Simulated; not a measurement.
# KBr (Pm-3m): from the cell to its phonons, part 2 of 2

Task: relax KBr (Pm-3m), then find its harmonic phonons.

DFT LDA, scalar-relativistic, plane waves, PAW; PAW set soft_1.

So far. Step 4 (Tight relaxation): The forces vanish by symmetry and the pressure is 0.000 GPa, within the tolerances set. The cell now holds 28.06 Å³/atom. Step 5 (Linear response at the zone centre): Before it was imposed, the acoustic sum rule was missed by 2.9e-4 eV/Å² and the charge sum rule by 0.0014 e. Small misses are needed for a sound result but don't prove that mesh and cutoff are converged. The lowest optical mode is real, 106 cm⁻¹. The relaxed cell has a = 3.828 Å (conventional setting).

## 6. Phonons on a q mesh (continued)

Harmonic thermodynamic functions per atom, from the density of states. Interpolated from a 4×4×4 q mesh. Thermodynamic functions, by row:

| T (K) | F_vib (meV/atom) | S (J/mol-atom/K) | C_V (J/mol-atom/K) |
| --- | --- | --- | --- |
| 0 | 17.42 | 0 | 0 |
| 50 | 16.08 | 8.152 | 14.21 |
| 100 | 8.42 | 20.77 | 21.3 |
| 200 | -22.11 | 36.62 | 23.94 |
| 300 | -65.49 | 46.46 | 24.49 |
| 400 | -117.5 | 53.53 | 24.68 |
| 500 | -175.9 | 59.05 | 24.78 |
| 600 | -239.5 | 63.57 | 24.83 |
| 700 | -307.5 | 67.4 | 24.86 |
| 800 | -379.1 | 70.72 | 24.88 |
| 900 | -453.9 | 73.66 | 24.89 |
| 1000 | -531.6 | 76.28 | 24.9 |

Harmonic mean-square displacement, third of the trace. Interpolated from a 4×4×4 q mesh. Mean square displacements, by row:

| T (K) | K1 U_eq (Å²) | Br2 U_eq (Å²) |
| --- | --- | --- |
| 0 | 0.00446 | 0.00291 |
| 100 | 0.00878 | 0.00727 |
| 300 | 0.02369 | 0.02049 |
| 600 | 0.04686 | 0.04073 |

Symmetry leaves 10 wavevectors to solve. The lowest mode among them, the acoustic zeros apart, lies at q = (0, 0, 0.25) and is real, 34.1 cm⁻¹.

## 7. Finite displacements in a supercell

Finite displacements in a 2×2×2 supercell give force constants from forces alone. They are exact at the wavevectors that the supercell holds, where they check the linear-response result.

Input file input.yaml:

```yaml
crystal:
  lattice:
    - [3.8284122424, 0.0, 0.0]
    - [0.0, 3.8284122424, 0.0]
    - [0.0, 0.0, 3.8284122424]
  atoms:
    - { symbol: K, position: [0.0, 0.0, 0.0] }
    - { symbol: Br, position: [0.5, 0.5, 0.5] }
kpoints:
  mp_grid: { grid: [8, 8, 8] }
hamiltonian:
  xc: lda
  pseudopotentials: { kind: paw, paw: { folder: soft_1 }, xc_functional: pbe }
scf:
  occupations: { method: fixed }
output:
  eigenvalues: true
phonons:
  method: fd
  supercell: [2, 2, 2]
  temperatures: { t_max: 1000, t_step: 50 }
  qpath:
    path:
      - [[0.0, 0.0, 0.0], [0.0, 0.5, 0.0], [0.5, 0.5, 0.0], [0.0, 0.0, 0.0], [0.5, 0.5, 0.5], [0.0, 0.5, 0.0]]
      - [[0.5, 0.5, 0.5], [0.5, 0.5, 0.0]]
    npoints: 10
  non_analytic_term:
    high_frequency_dielectric_tensor: [[3.1298, 0.0, 0.0], [0.0, 3.1298, 0.0], [0.0, 0.0, 3.1298]]
    born_effective_charges:
      - { species: K, tensor: [[1.1924, 0.0, 0.0], [0.0, 1.1924, 0.0], [0.0, 0.0, 1.1924]] }
      - { species: Br, tensor: [[-1.1924, 0.0, 0.0], [0.0, -1.1924, 0.0], [0.0, 0.0, -1.1924]] }
    source: "zone-centre run at this cell"
```

Command:

```sh
> dft run input.yaml --threads 4 --pin off --max-ram 10240MiB --backend cpu --events-out ev --progress --plain --runs-dir out
```

Elapsed: 17 s, on 4 threads of Arm Neoverse V2, shared host; peak memory 1.1 GiB.

This step gave:

```yaml
atoms_in_the_supercell: 16
sum_rule_residual_before_enforcement: 4.06e-4 eV/Å²
```

Interpolated from a 2×2×2 supercell, rough between the solved points, with the LO-TO term (at Γ the limit along the path; where Γ stands inside the path, tables give the limit on arrival). The phonon branches at the labelled points (cm⁻¹):

| point | branch 1 | branch 2 | branch 3 | branch 4 | branch 5 | branch 6 |
| --- | --- | --- | --- | --- | --- | --- |
| Γ | 0 | 0 | 0 | 106 | 106 | 163 |
| halfway | 34 | 34 | 74 | 97 | 97 | 162 |
| X | 58 | 58 | 81 | 81 | 111 | 157 |
| halfway | 54 | 79 | 79 | 92 | 115 | 140 |
| M | 49 | 76 | 86 | 86 | 130 | 130 |
| halfway | 42 | 60 | 88 | 90 | 121 | 138 |
| Γ | 0 | 0 | 0 | 106 | 106 | 163 |
| halfway | 66 | 66 | 91 | 112 | 112 | 124 |
| R | 97 | 97 | 97 | 118 | 118 | 118 |
| halfway | 77 | 77 | 89 | 98 | 115 | 131 |
| X | 58 | 58 | 81 | 81 | 111 | 157 |
| jump to R | 97 | 97 | 97 | 118 | 118 | 118 |
| halfway | 77 | 90 | 90 | 99 | 125 | 125 |
| M | 49 | 76 | 86 | 86 | 130 | 130 |

Tetrahedra on a 16×16×16 mesh, mean over bins of 2 cm-1. Interpolated from a 2×2×2 supercell, rough between the solved points. Table of phonon density of states by wavenumber; read off at these points:

wavenumber (cm⁻¹), phonon density of states (1/cm⁻¹/cell) and a bar:
```
      1.0      0.000 
      5.0      0.000 
      9.0      0.000 
     15.0      0.001 
     19.0      0.003 #
     23.0      0.004 #
     27.0      0.006 #
     31.0      0.008 ##
     37.0      0.013 ###
     41.0      0.017 ###
     45.0      0.022 #####
     49.0      0.033 #######
     53.0      0.055 ###########
     57.0      0.054 ###########
     63.0      0.041 ########
     67.0      0.039 ########
     71.0      0.039 ########
     75.0      0.040 ########
     79.0      0.060 ############
     85.0      0.100 #####################
     89.0      0.145 ##############################
     93.0      0.108 ######################
     97.0      0.077 ################
    101.0      0.044 #########
    107.0      0.046 ##########
    111.0      0.049 ##########
    115.0      0.049 ##########
    119.0      0.062 #############
    123.0      0.060 ############
    127.0      0.054 ###########
    133.0      0.032 #######
    137.0      0.025 #####
    141.0      0.022 ####
    145.0      0.020 ####
    149.0      0.019 ####
    155.0      0.018 ####
    159.0      0.011 ##
    163.0      0.000
```

At Γ the two methods differ by at most 0.0 cm⁻¹.

## 8. What came out

| Quantity | Value |
| --- | --- |
| space group after relaxation (within 0.01 Å) | Pm-3m |
| volume per atom | 28.1 Å³ |
| gap on the k-mesh | 4.03 eV |
| highest optical mode at the zone centre (no LO-TO term) | 106 cm⁻¹ |
| top of the zone-centre spectrum with the field | 163 cm⁻¹ |
| lowest optical zone-centre mode | 106 cm⁻¹ |
| mean high-frequency dielectric constant | 3.13 |
| mean static dielectric constant | 7.35 |
| largest Born charge (third of the trace) | 1.19 e |
| lowest mode on the q mesh (acoustic modes at Γ apart) | 34.1 cm⁻¹ |
| highest frequency on the path or at a solved wavevector | 163 cm⁻¹ |
| zero-point energy per atom | 17.4 meV |
| heat capacity at 300 K | 24.5 J/(mol atoms K) |
| vibrational entropy at 300 K | 46.5 J/(mol atoms K) |
| Debye temperature (second moment) | 182 K |
| imaginary modes on the 4×4×4 q mesh | none |

What this shows: The structure is a minimum as far as tested: no mode is imaginary at the 10 irreducible wavevectors of the 4×4×4 mesh, and the softest away from the acoustic zeros lies at 34 cm⁻¹. Without the field, the optical modes at Γ form one degenerate level at 106 cm⁻¹. The highest mode in this list at Γ, 106.1 cm⁻¹, has its largest share on K (67 % of the kinetic energy). With the macroscopic field of the longitudinal modes the top of the zone-centre spectrum lies at 163 cm⁻¹, against 106 cm⁻¹ without it. Lattice motion raises the mean dielectric constant from 3.130 to 7.352. The strongest infrared line is at 106 cm⁻¹. Finite displacements and linear response differ by 0.0 cm⁻¹ in the highest zone-centre mode. The PAW files were made for PBE and serve the other functionals too. These are harmonic frequencies at zero temperature: anharmonic shifts, linewidths and thermal expansion are left out.

[Logs are printed without paths, hosts, clocks, repeated set-up lines and the standing remarks that a program may print on its own settings, such as how far it seeks lower states.]

[Hosts, paths, dates, database ids (printed as entryN), source tags and the programs' standing remarks are cut or masked in the printed files.]
